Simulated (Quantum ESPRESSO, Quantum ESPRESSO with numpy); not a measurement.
# BN under biaxial strain, [111] free, part 3 of 3

How do the gap, the valleys and the masses of BN change in a film strained to its substrate, grown along [111]? The cell was relaxed beforehand at this level; its volume lies 1.5 % under that of the starting entry.

Quantum ESPRESSO 7.5; DFT PBEsol, scalar-relativistic, plane waves, GBRV ultrasoft pseudopotentials.

So far, gap (eV): step 4 (band edges, strain +0 %) 4.29; step 8 (strain 0.005) 4.26; step 10 (strain -0.01) 4.28; step 12 (strain 0.01) 4.23; step 14 (strain -0.015) 4.27.

### 16. Band edges, strain +1.5 %

Input file bands.in:

```
&CONTROL
  verbosity = 'high'
  calculation   = 'bands'
  prefix        = 'x'
  outdir        = './tmp'
  pseudo_dir    = './pseudo'
/
&SYSTEM
  nbnd = 12
  ibrav       = 0
  nat         = 2
  ntyp        = 2
  ecutwfc     = 45.0
  ecutrho     = 270.0
  occupations = 'smearing'
  smearing    = 'gaussian'
  degauss     = 0.001
/
&ELECTRONS
  diago_full_acc = .true.
  diago_thr_init = 1.0d-9
  conv_thr         = 1.0d-10
  mixing_beta      = 0.7
  electron_maxstep = 100
/
ATOMIC_SPECIES
 B      10.8100  B.upf
 N      14.0070  N.upf
CELL_PARAMETERS angstrom
    -0.020932519    1.809803300    1.809803300
     1.809803300   -0.020932519    1.809803300
     1.809803300    1.809803300   -0.020932519
ATOMIC_POSITIONS crystal
 B     -0.000121730  -0.000121730  -0.000121730
 N      0.250121730   0.250121730   0.250121730
K_POINTS crystal
 212
   0.000000000  0.500000000  0.500000000 1
  -0.000133261  0.511521566  0.511521566 1
   0.011521566  0.499866739  0.511521566 1
   0.011521566  0.511521566  0.499866739 1
   0.008052748  0.508052748  0.516293954 1
  -0.008241207  0.508241207  0.500000000 1
   0.008052748  0.516293954  0.508052748 1
  -0.008241207  0.500000000  0.508241207 1
      [... 204 more points cut here ...]
```

On the command line:

```
> OMP_NUM_THREADS=1 mpirun -n 3 pw.x -nk 3 -in bands.in > bands.out
```

The log of the run:

```text
[banner, memory and clock lines left out]
Program PWSCF v.7.5

     Atomic positions and unit cell read from directory:
     ./tmp/x.save/

     Message from routine setup:
     using ibrav=0 with symmetry is DISCOURAGED, use correct ibrav instead

     G-vector sticks info

     bravais-lattice index     =            0
     lattice parameter (alat)  =       4.8368  a.u.
     unit-cell volume          =      81.3936 (a.u.)^3
     number of atoms/cell      =            2
     number of atomic types    =            2
     number of electrons       =         8.00
[...]
31.0974  37.5064  43.8624  43.8901

          k = 0.7031 0.0204 0.0041 (   429 PWs)   bands (ev):

    -3.6933   1.9665   5.8383   6.0600  15.0694  19.7972  28.3336  28.3691
    31.0978  37.4919  43.8023  43.8699

          k = 0.7031 0.0041 0.0204 (   429 PWs)   bands (ev):

    -3.6933   1.9665   5.8383   6.0600  15.0694  19.7972  28.3336  28.3691
    31.0978  37.4919  43.8023  43.8699

     [... levels at further points cut ...]
          k = 0.0278-0.0098 0.0007 (   411 PWs)   bands (ev):

    -9.2014  10.7063  10.7355  10.8244  19.3193  19.3663  19.6631  20.9345
    34.8913  37.3158  38.0433  38.6294

     XML data file, pseudopotentials, collected wavefunctions
```

The job ended after 9.2 s (3 MPI ranks of Intel Xeon at 2.80GHz (Skylake/Cascade Lake), shared host; peak memory 0.2 GiB; 25 s of CPU time).

Principal masses from central differences at 0.008 and 0.03 1/Å; none where several bands meet, where no mass tensor could be fitted or where the gap at the point is too small for a parabola; 0.04 and 0.08 1/Å away from Γ, extrapolated to zero step, since the plane-wave count jumps with k; further search points (duplicates, points on the flank of a listed extremum, points without a mass tensor) are left out. Band extrema:

| band | point | k1 | k2 | k3 | valleys in the zone | degeneracy | E - E_VBM (eV) | direct gap there (eV) | m1 (m_e) | m2 (m_e) | m3 (m_e) | DOS mass of one valley (m_e) | conductivity mass (m_e) | non-parabolicity (1/eV) |
| --- | --- | --- | --- | --- | --- | --- | --- | --- | --- | --- | --- | --- | --- | --- |
| conduction | (0,0.5,0.5) | 0 | 0.5 | 0.5 | 3 | 1 | 4.201 | 8.979 | 0.28 | 0.313 | 0.895 | 0.428 | 0.381 | - |
| valence | Γ | 0 | 0 | 0 | 1 | 1 | 0 | 8.472 | 0.258 | 1.25 | 1.25 | 0.737 | 0.547 | - |

The gap is 4.201 eV, -90 meV against the first member of the series.

### 17. Cell, strain -2 %

Input file relax.in:

```
&CONTROL
  calculation   = 'relax'
  prefix        = 'x'
  outdir        = './tmp'
  pseudo_dir    = './pseudo'
  tprnfor       = .true.
  tstress       = .true.
  forc_conv_thr = 1.5d-04
  etot_conv_thr = 1.0d-06
  nstep         = 40
/
&SYSTEM
  ibrav       = 0
  nat         = 2
  ntyp        = 2
  ecutwfc     = 45.0
  ecutrho     = 270.0
  occupations = 'smearing'
  smearing    = 'gaussian'
  degauss     = 0.001
/
&ELECTRONS
  conv_thr         = 1.0d-10
  mixing_beta      = 0.7
  electron_maxstep = 100
/
&IONS
/
ATOMIC_SPECIES
 B      10.8100  B.upf
 N      14.0070  N.upf
CELL_PARAMETERS angstrom
     0.028081146    1.795688144    1.795688144
     1.795688144    0.028081146    1.795688144
     1.795688144    1.795688144    0.028081146
ATOMIC_POSITIONS crystal
 B      0.000000000   0.000000000   0.000000000
 N      0.250000000   0.250000000   0.250000000
K_POINTS automatic
 8 8 8 0 0 0
```

On the command line:

```
> OMP_NUM_THREADS=1 mpirun -n 3 pw.x -nk 3 -in relax.in > relax.out
```

The log of the run:

```text
[banner, memory and clock lines left out]
Program PWSCF v.7.5

     Message from routine setup:
     using ibrav=0 with symmetry is DISCOURAGED, use correct ibrav instead

     G-vector sticks info

     bravais-lattice index     =            0
     lattice parameter (alat)  =       4.7992  a.u.
     unit-cell volume          =      76.3153 (a.u.)^3
     number of atoms/cell      =            2
     number of atomic types    =            2
[...]
bfgs converged in   3 scf cycles and   2 bfgs steps
     (criteria: energy <  1.0E-06 Ry, force <  1.5E-04 Ry/Bohr)

     End of BFGS Geometry Optimization

     Final energy             =     -26.6456658807 Ry

     File ./tmp/x.bfgs deleted, as requested
Begin final coordinates

ATOMIC_POSITIONS (crystal)
B                0.0002898402        0.0002898402        0.0002898402
N                0.2497101598        0.2497101598        0.2497101598
End final coordinates

     XML data file, charge density, pseudopotentials, collected wavefunctions
[key lines of the parts left out:]
!    total energy              =     -26.64566588 Ry
the Fermi energy is    15.6971 ev
convergence has been achieved in   4 iterations
```

It took 8 s on 3 MPI ranks; peak memory 0.2 GiB; 21 s of CPU time.

With a free strain of +0.34 %, built into this cell, the stress on the free axis is gone.

### 18. Band edges, strain -2 %

Input file bands.in:

```
&CONTROL
  verbosity = 'high'
  calculation   = 'bands'
  prefix        = 'x'
  outdir        = './tmp'
  pseudo_dir    = './pseudo'
/
&SYSTEM
  nbnd = 12
  ibrav       = 0
  nat         = 2
  ntyp        = 2
  ecutwfc     = 45.0
  ecutrho     = 270.0
  occupations = 'smearing'
  smearing    = 'gaussian'
  degauss     = 0.001
/
&ELECTRONS
  diago_full_acc = .true.
  diago_thr_init = 1.0d-9
  conv_thr         = 1.0d-10
  mixing_beta      = 0.7
  electron_maxstep = 100
/
ATOMIC_SPECIES
 B      10.8100  B.upf
 N      14.0070  N.upf
CELL_PARAMETERS angstrom
     0.028081146    1.795688144    1.795688144
     1.795688144    0.028081146    1.795688144
     1.795688144    1.795688144    0.028081146
ATOMIC_POSITIONS crystal
 B      0.000289840   0.000289840   0.000289840
 N      0.249710160   0.249710160   0.249710160
K_POINTS crystal
 212
   0.000000000  0.500000000  0.500000000 1
   0.000178770  0.511431706  0.511431706 1
   0.011431706  0.500178770  0.511431706 1
   0.011431706  0.511431706  0.500178770 1
   0.008209846  0.508209846  0.516166873 1
  -0.007957027  0.507957027  0.500000000 1
   0.008209846  0.516166873  0.508209846 1
  -0.007957027  0.500000000  0.507957027 1
      [... 204 more points cut here ...]
```

On the command line:

```
> OMP_NUM_THREADS=1 mpirun -n 3 pw.x -nk 3 -in bands.in > bands.out
```

The log of the run:

```text
[banner, memory and clock lines left out]
Program PWSCF v.7.5

     Atomic positions and unit cell read from directory:
     ./tmp/x.save/

     Message from routine setup:
     using ibrav=0 with symmetry is DISCOURAGED, use correct ibrav instead

     G-vector sticks info

     bravais-lattice index     =            0
     lattice parameter (alat)  =       4.7992  a.u.
     unit-cell volume          =      76.3153 (a.u.)^3
     number of atoms/cell      =            2
     number of atomic types    =            2
     number of electrons       =         8.00
[...]
33.2831  39.9456  46.0598  46.1042

          k = 0.7128 0.0106-0.0056 (   388 PWs)   bands (ev):

    -2.9936   2.5835   6.5146   6.8331  16.1727  21.2076  30.3281  30.4081
    33.2827  39.9294  45.9993  46.0836

          k = 0.7128-0.0056 0.0106 (   388 PWs)   bands (ev):

    -2.9936   2.5835   6.5146   6.8331  16.1727  21.2076  30.3281  30.4081
    33.2827  39.9294  45.9993  46.0836

     [... levels at further points cut ...]
          k = 0.0208-0.0165-0.0239 (   387 PWs)   bands (ev):

    -8.8928  11.6784  11.7958  11.8710  20.3199  21.0483  21.0639  23.0421
    37.1105  39.0949  39.3807  40.5677

     XML data file, pseudopotentials, collected wavefunctions
```

The job ended after 8.3 s (3 MPI ranks; peak memory 0.2 GiB; 22 s of CPU time).

Principal masses from central differences at 0.008 and 0.03 1/Å; none where several bands meet, where no mass tensor could be fitted or where the gap at the point is too small for a parabola; 0.04 and 0.08 1/Å away from Γ, extrapolated to zero step, since the plane-wave count jumps with k; further search points (duplicates, points on the flank of a listed extremum, points without a mass tensor) are left out. Band extrema:

| band | point | k1 | k2 | k3 | valleys in the zone | degeneracy | E - E_VBM (eV) | direct gap there (eV) | m1 (m_e) | m2 (m_e) | m3 (m_e) | DOS mass of one valley (m_e) | conductivity mass (m_e) | non-parabolicity (1/eV) |
| --- | --- | --- | --- | --- | --- | --- | --- | --- | --- | --- | --- | --- | --- | --- |
| conduction | (0,0.5,0.5) | 0 | 0.5 | 0.5 | 3 | 1 | 4.254 | 9.309 | 0.272 | 0.316 | 0.872 | 0.421 | 0.375 | - |
| valence | Γ | 0 | 0 | 0 | 1 | 2 | 0 | 8.39 | - | - | - | - | - | - |

The gap is 4.254 eV, -37 meV against the first member of the series.

### 19. Cell, strain +2 %

Edit relax.in of step 17 so:

```diff
@@ -32,5 +32,5 @@
 CELL_PARAMETERS angstrom
-     0.028081146    1.795688144    1.795688144
-     1.795688144    0.028081146    1.795688144
-     1.795688144    1.795688144    0.028081146
+    -0.027900385    1.811853837    1.811853837
+     1.811853837   -0.027900385    1.811853837
+     1.811853837    1.811853837   -0.027900385
 ATOMIC_POSITIONS crystal
```

On the command line:

```
> OMP_NUM_THREADS=1 mpirun -n 3 pw.x -nk 3 -in relax.in > relax.out
```

The log of the run:

```text
[banner, memory and clock lines left out]
Program PWSCF v.7.5

     Message from routine setup:
     using ibrav=0 with symmetry is DISCOURAGED, use correct ibrav instead

     G-vector sticks info

     bravais-lattice index     =            0
     lattice parameter (alat)  =       4.8424  a.u.
     unit-cell volume          =      82.1320 (a.u.)^3
     number of atoms/cell      =            2
     number of atomic types    =            2
[...]
bfgs converged in   3 scf cycles and   2 bfgs steps
     (criteria: energy <  1.0E-06 Ry, force <  1.5E-04 Ry/Bohr)

     End of BFGS Geometry Optimization

     Final energy             =     -26.6459501440 Ry

     File ./tmp/x.bfgs deleted, as requested
Begin final coordinates

ATOMIC_POSITIONS (crystal)
B               -0.0001459155       -0.0001459155       -0.0001459155
N                0.2501459155        0.2501459155        0.2501459155
End final coordinates

     XML data file, charge density, pseudopotentials, collected wavefunctions
[key lines of the parts left out:]
!    total energy              =     -26.64595014 Ry
the Fermi energy is    14.1138 ev
convergence has been achieved in   3 iterations
```

Wall time 8.3 s (3 MPI ranks); peak memory 0.2 GiB; 21 s of CPU time.

With a free strain of -0.32 %, built into this cell, the stress on the free axis is gone.

### 20. Band edges, strain +2 %

Input file bands.in:

```
&CONTROL
  verbosity = 'high'
  calculation   = 'bands'
  prefix        = 'x'
  outdir        = './tmp'
  pseudo_dir    = './pseudo'
/
&SYSTEM
  nbnd = 12
  ibrav       = 0
  nat         = 2
  ntyp        = 2
  ecutwfc     = 45.0
  ecutrho     = 270.0
  occupations = 'smearing'
  smearing    = 'gaussian'
  degauss     = 0.001
/
&ELECTRONS
  diago_full_acc = .true.
  diago_thr_init = 1.0d-9
  conv_thr         = 1.0d-10
  mixing_beta      = 0.7
  electron_maxstep = 100
/
ATOMIC_SPECIES
 B      10.8100  B.upf
 N      14.0070  N.upf
CELL_PARAMETERS angstrom
    -0.027900385    1.811853837    1.811853837
     1.811853837   -0.027900385    1.811853837
     1.811853837    1.811853837   -0.027900385
ATOMIC_POSITIONS crystal
 B     -0.000145916  -0.000145916  -0.000145916
 N      0.250145915   0.250145915   0.250145915
K_POINTS crystal
 212
   0.000000000  0.500000000  0.500000000 1
  -0.000177619  0.511534620  0.511534620 1
   0.011534620  0.499822381  0.511534620 1
   0.011534620  0.511534620  0.499822381 1
   0.008030612  0.508030612  0.516312416 1
  -0.008281804  0.508281804  0.500000000 1
   0.008030612  0.516312416  0.508030612 1
  -0.008281804  0.500000000  0.508281804 1
      [... 204 more points cut here ...]
```

On the command line:

```
> OMP_NUM_THREADS=1 mpirun -n 3 pw.x -nk 3 -in bands.in > bands.out
```

The log of the run:

```text
[banner, memory and clock lines left out]
Program PWSCF v.7.5

     Atomic positions and unit cell read from directory:
     ./tmp/x.save/

     Message from routine setup:
     using ibrav=0 with symmetry is DISCOURAGED, use correct ibrav instead

     G-vector sticks info

     bravais-lattice index     =            0
     lattice parameter (alat)  =       4.8424  a.u.
     unit-cell volume          =      82.1320 (a.u.)^3
     number of atoms/cell      =            2
     number of atomic types    =            2
     number of electrons       =         8.00
[...]
30.8264  37.1762  43.5453  43.5916

          k = 0.7018 0.0217 0.0054 (   433 PWs)   bands (ev):

    -3.7894   1.8822   5.7063   5.9990  14.9118  19.6148  28.0351  28.0851
    30.8268  37.1619  43.4849  43.5729

          k = 0.7018 0.0054 0.0217 (   433 PWs)   bands (ev):

    -3.7894   1.8822   5.7063   5.9990  14.9118  19.6148  28.0351  28.0851
    30.8268  37.1619  43.4849  43.5729

     [... levels at further points cut ...]
          k = 0.0110-0.0267 0.0148 (   411 PWs)   bands (ev):

    -9.2399  10.5281  10.5861  10.6994  19.0982  19.1350  19.4792  20.7691
    34.5846  37.1303  37.4914  38.3697

     XML data file, pseudopotentials, collected wavefunctions
```

It took 9.2 s on 3 MPI ranks; peak memory 0.2 GiB; 23 s of CPU time.

Principal masses from central differences at 0.008 and 0.03 1/Å; none where several bands meet, where no mass tensor could be fitted or where the gap at the point is too small for a parabola; 0.04 and 0.08 1/Å away from Γ, extrapolated to zero step, since the plane-wave count jumps with k; further search points (duplicates, points on the flank of a listed extremum, points without a mass tensor) are left out. Band extrema:

```
      band        point  k1   k2   k3  valleys in the zone  degeneracy  E - E_VBM (eV)  direct gap there (eV)  m1 (m_e)  m2 (m_e)  m3 (m_e)  DOS mass of one valley (m_e)  conductivity mass (m_e)  non-parabolicity (1/eV)
conduction  (0,0.5,0.5)   0  0.5  0.5                    3           1           4.174                  8.883     0.276      0.32       0.9                          0.43                    0.382                        -
   valence            Γ   0    0    0                    1           1               0                  8.372     0.265      1.24      1.24                          0.74                    0.556                        -
```

The gap is 4.174 eV, -118 meV against the first member of the series.

### 21. The series

This step: DFT PBEsol, scalar-relativistic, plane waves, GBRV ultrasoft pseudopotentials (Quantum ESPRESSO with numpy post-processing).

In-plane strain imposed, axis 111 free. Series, by row:

```
imposed strain  strain of the first free axis  strain of the second free axis  pressure (GPa)  volume (Å³/atom)  gap (eV)  VBM            CBM  electron conductivity mass (m_e)  hole conductivity mass (m_e)  next valence level below the top (eV)
         -0.02                        0.00335                               -           15.53             5.654     4.254    Γ    (0,0.5,0.5)                             0.375                             -                                      -
        -0.015                        0.00251                               -           11.39             5.707     4.269    Γ    (0,0.5,0.5)                             0.376                             -                                      -
         -0.01                        0.00168                               -            7.42             5.761      4.28    Γ    (0,0.5,0.5)                             0.377                         0.744                                 0.0787
        -0.005                        8.50e-4                               -            3.64             5.814     4.288    Γ    (0,0.5,0.5)                             0.378                         0.766                                 0.0369
             0                        2.00e-5                               -            0.01             5.868     4.291    Γ  (0,-0.5,-0.5)                             0.379                         0.657                                      -
         0.005                       -7.90e-4                               -           -3.44             5.922      4.26    Γ    (0,0.5,0.5)                             0.379                             -                                 0.0316
          0.01                       -0.00161                               -           -6.74             5.976      4.23    Γ    (0,0.5,0.5)                              0.38                         0.539                                 0.0583
         0.015                       -0.00241                               -           -9.88             6.031     4.201    Γ    (0,0.5,0.5)                             0.381                         0.547                                 0.0806
          0.02                        -0.0032                               -          -12.88             6.085     4.174    Γ    (0,0.5,0.5)                             0.382                         0.556                                 0.0985
```

### 22. Outcome

```yaml
strain_minus_2: gap 4.254 eV, electron conductivity mass 0.375 mₑ
strain_minus_1p5: gap 4.269 eV, electron conductivity mass 0.376 mₑ
strain_minus_1: gap 4.280 eV, electron conductivity mass 0.377 mₑ
strain_minus_0p5: gap 4.288 eV, electron conductivity mass 0.378 mₑ
strain_plus_0: gap 4.291 eV, electron conductivity mass 0.379 mₑ
strain_plus_0p5: gap 4.260 eV, electron conductivity mass 0.379 mₑ
strain_plus_1: gap 4.230 eV, electron conductivity mass 0.38 mₑ
strain_plus_1p5: gap 4.201 eV, electron conductivity mass 0.381 mₑ
strain_plus_2: gap 4.174 eV, electron conductivity mass 0.382 mₑ
```

In words: Under compression the gap changes by -18 meV for each per cent of compression (line through 5 points, worst residual 4 meV). Under tension the gap changes by -59 meV for each per cent of tension (line through 5 points, worst residual 1 meV). At small strain the free axis responds with -0.16 times the imposed strain. The strain splits the valence top: the next level lies 79 meV below it at -1 % and 58 meV below it at +1 %. Without spin–orbit coupling, spacings that are not well above its splitting, and the hole masses, are not those of the real crystal. The structure type is kept, and no dislocations or phase changes relieve the strain. The electron mass in the table averages three directions; which valleys are lowest decides the masses in and across the plane. Masses in the series are curvatures where the edge is a single band and thermal averages where it is degenerate or crowded, so they are not all alike in kind. Semilocal functionals usually give gaps that are too small, and light masses that are too light along with them.

[Launcher and loader lines and one remark on files are left out of these logs.]

[Logs are printed without paths, hosts, clocks, repeated set-up lines and the standing remarks that a program may print on its own settings, such as how far it seeks lower states.]

[Hosts, paths, dates, database ids (printed as entryN), source tags and the programs' standing remarks are cut or masked in the printed files.]
